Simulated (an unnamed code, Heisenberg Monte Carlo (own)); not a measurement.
**ZnCr2S4 (Kalininite): checking a spin model with pencil and paper**

The couplings of ZnCr2S4 (Kalininite) come from one DFT run. What ordering temperature do they give in mean field, and can the program's values be reproduced by hand?

Main program and level: unnamed code; PBE with U = 3.5 eV on Cr d; plane-wave spin-polarised DFT, collinear, default PAW files, exchange couplings from one run's states.

## Step 1: Set-up

Symmetry: Fd-3m, No. 227, cubic system. Conventional cell: a = 9.986 Å, b = 9.986 Å, c = 9.986 Å, α = 90.00°, β = 90.00°, γ = 90.00°. Nearest to Zn lie 4 S at 2.32 Å. Cr has 6 S at 2.41 Å nearest. S has 1 Zn at 2.32 Å and 3 Cr at 2.41 Å nearest. Farther neighbours and most contacts between anions are not listed.

## Step 2: The couplings

Contents of input.yaml:

```yaml
crystal:
  lattice:
    - [0.0, 4.993, 4.993]
    - [4.993, 0.0, 4.993]
    - [4.993, 4.993, 0.0]
  atoms:
    - { symbol: Zn, position: [0.0, 0.0, 0.0] }
    - { symbol: Zn, position: [0.25, 0.25, 0.25] }
    - { symbol: Cr, position: [0.625, 0.625, 0.625], spin: 2.9 }
    - { symbol: Cr, position: [0.125, 0.625, 0.625], spin: 2.9 }
    - { symbol: Cr, position: [0.625, 0.625, 0.125], spin: 2.9 }
    - { symbol: Cr, position: [0.625, 0.125, 0.625], spin: 2.9 }
    - { symbol: S, position: [0.3842, 0.3842, 0.3842] }
    - { symbol: S, position: [0.4026, 0.8658, 0.8658] }
    - { symbol: S, position: [0.3842, 0.3842, 0.8474] }
    - { symbol: S, position: [0.8658, 0.4026, 0.8658] }
    - { symbol: S, position: [0.8474, 0.3842, 0.3842] }
    - { symbol: S, position: [0.8658, 0.8658, 0.8658] }
    - { symbol: S, position: [0.3842, 0.8474, 0.3842] }
    - { symbol: S, position: [0.8658, 0.8658, 0.4026] }
magnetization:
  spin_polarized: true
kpoints:
  mp_grid: { grid: [4, 4, 4] }
  band_path:
    path:
      - [0.0, 0.0, 0.0]
      - [0.5, 0.0, 0.5]
      - [0.625, 0.25, 0.625]
      - [0.375, 0.375, 0.75]
      - [0.0, 0.0, 0.0]
      - [0.5, 0.5, 0.5]
      - [0.5, 0.25, 0.75]
    npoints: 11
hamiltonian:
  xc: pbe
  hubbard:
    sites: [{ species: Cr, l: d, u_eff: 3.5, starting_ns: occupation_matrices }]
scf:
  occupations: { method: fermi_dirac, width: 0.1 }
  lower_state_search: "off"
output:
  write_bands: true
  eigenstates:
    nscf_kmesh: { grid: [6, 6, 6] }
    top_band: c128
    exchange_couplings: { magnetic: [{ species: Cr }] }
checkpoint:
  read: ground.run
```

Launch:

```sh
$ dft run input.yaml --threads 4 --pin off --max-ram 15360MiB --backend cpu --events-out ev --progress --plain --runs-dir out
```

Numbers of over 12 decimals in the logs are rounded to 6 here.

What it wrote:

```text
[...]
k-point 0 ↑: bands = [... 60 lower, 6.1622, 6.2151, 6.2151, 6.2151, 6.5853, 6.5853, 6.5853, 8.1560, ... 16 higher]
  k-point 1 ↑: bands = [... 60 lower, 6.1731, 6.3008, 6.3008, 6.4330, 6.7278, 6.7278, 6.7532, 7.4437, ... 16 higher]
  k-point 2 ↑: bands = [... 60 lower, 6.1645, 6.3679, 6.3679, 6.4004, 6.9215, 6.9228, 7.2302, 7.2302, ... 16 higher]
  k-point 7 ↓: bands = [... 60 lower, 11.3029, 11.3029, 11.4931, 11.4931, 11.5371, 11.5371, 11.6948, 11.6948, ... 16 higher]
Occupation matrices written to <dir>
[key lines of the parts left out:]
SCF converged after 12 iterations
Magnetization: 12.0002 μB (70.0001 up, 57.9999 down)
Free energy (F): -27368.208434 eV
Fermi energy:    8.705564 eV
```

Run time: 19 min. Hardware: 4 threads of Arm Neoverse V1, shared host; peak memory 3.7 GiB; 75 min of CPU time.

This run about the ferromagnetic state, at constrained moments, gave the couplings below. The convention is E = −Σ J_ij e_i·e_j over ordered pairs of unit vectors, so every pair counts twice and J > 0 favours parallel moments. The Cr atoms that carry the moments see the same couplings, so one of them stands for all; s is +1 for neighbours whose moment is parallel in this state and −1 for opposed ones.

| distance (Å) | neighbours z | s | J (meV) |
| --- | --- | --- | --- |
| 3.53 | 6 | +1 | 5.11 |
| 6.12 | 12 | +1 | 0.00822 |
| 7.06 | 6 | +1 | -0.622 |
| 7.06 | 6 | +1 | -0.436 |
| 7.89 | 12 | +1 | 0.0788 |

Shells beyond 7.89 Å are left out: from this cut on the running sum stays, over the next shells, within 2.5 % of the sum out to 10.6 Å, so closeness to the program's value is partly built in; the exercise shows the formula.

## Step 3: Mean-field temperature

Replace the neighbours of one spin by their thermal mean, ⟨e_j⟩ = s_j m ẑ. Since each pair enters the energy twice, the spin feels E = −h e_z with h = 2 J₀ m and J₀ = Σ z s J. A classical unit vector in this field has m = L(h/k_BT), and the Langevin function starts as L(x) ≈ x/3. A solution with m ≠ 0 first appears where 2 J₀/(3 k_BT) = 1.

| distance (Å) | z × s × J | term (meV) | running J₀ (meV) | 2 J₀/3k_B (K) |
| --- | --- | --- | --- | --- |
| 3.53 | 6 × (+1) × (5.11) | 30.7 | 30.7 | 237 |
| 6.12 | 12 × (+1) × (0.00822) | 0.0986 | 30.8 | 238 |
| 7.06 | 6 × (+1) × (-0.622) | -3.73 | 27.0 | 209 |
| 7.06 | 6 × (+1) × (-0.436) | -2.62 | 24.4 | 189 |
| 7.89 | 12 × (+1) × (0.0788) | 0.946 | 25.4 | 196 |

With k_B = 0.08617 meV/K: T = 2 × 25.36 / (3 × 0.08617) = 196 K. The program, summing all shells, gives 197 K.

## Step 4: A check against total energies

The energy of a collinear order is −Σ z s J a spin, with the signs s of that order. Summed by program over every pair out to 10.6 Å, against the free energies of self-consistent runs at a smearing of 0.1 eV (meV a magnetic atom, above «ferro ++++»; q in fractions of the reciprocal vectors of the smallest cell):

| typed order | from the couplings | self-consistent | largest moment (μB) |
| --- | --- | --- | --- |
| ferri +++− | 31.7 | 29.3 | 2.88 |
| antiferro ++−− | 42.3 | 39.0 | 2.85 |

## Step 5: Outcome

```yaml
j0_from_the_table: 25.4 meV
mean_field_temperature_by_hand: 196 K
mean_field_temperature_of_the_program: 197 K
```

What this shows: The table gives J₀ = 25.4 meV and a mean-field temperature of 196 K, 0.41 % from the program's value. Summed by distance, the neighbours at 3.53 Å support the order most, with 30.7 meV. The negative terms, 2 of 5, work against the order and lower J₀ by 6.35 meV together. The couplings miss the energies of the other orders by up to 8 %; leaving out the last 1 Å of pairs moves the sums by up to 0.0456 meV. Fluctuations lower the estimate: 75.9 K by Tyablikov, 96.5 K by Monte Carlo (own code), smoothed heat-capacity peak and 104 K by its susceptibility peak, against 197 K in mean field. The measured 14 K (onset of incommensurate helical antiferromagnetic order; “ZnCr2S4: Highly effective photocatalyst converting nitrate into N2 without over-reduction under both UV and pure visible light” (2016, pmc:4971535)) is not set against the computed temperatures: the state computed is of another kind than the measured one, or its couplings lead away from it.

Caveats: This exercise is set only for crystals whose listed pairs give the program's mean-field value within 4 %, so that agreement is no test of the method. Temperatures are for classical spins of fixed length. The cell is a database entry; whether it is the phase that this substance takes at low temperature was not checked, so the results belong to this structure alone. The program's own search for lower states was off in the run that this rests on.

[Logs and program files are shortened in this print: banners, set-up blocks, solver, clock and traceback lines can be left out without a mark of their own.]

[Logs are printed without paths, hosts, clocks, repeated set-up lines and the standing remarks that a program may print on its own settings, such as how far it seeks lower states.]

[Hosts, paths, dates, database ids (printed as entryN), source tags and the programs' standing remarks are cut or masked in the printed files.]

[Where a cell is said to come from a database of computed structures, the database is the Materials Project.]
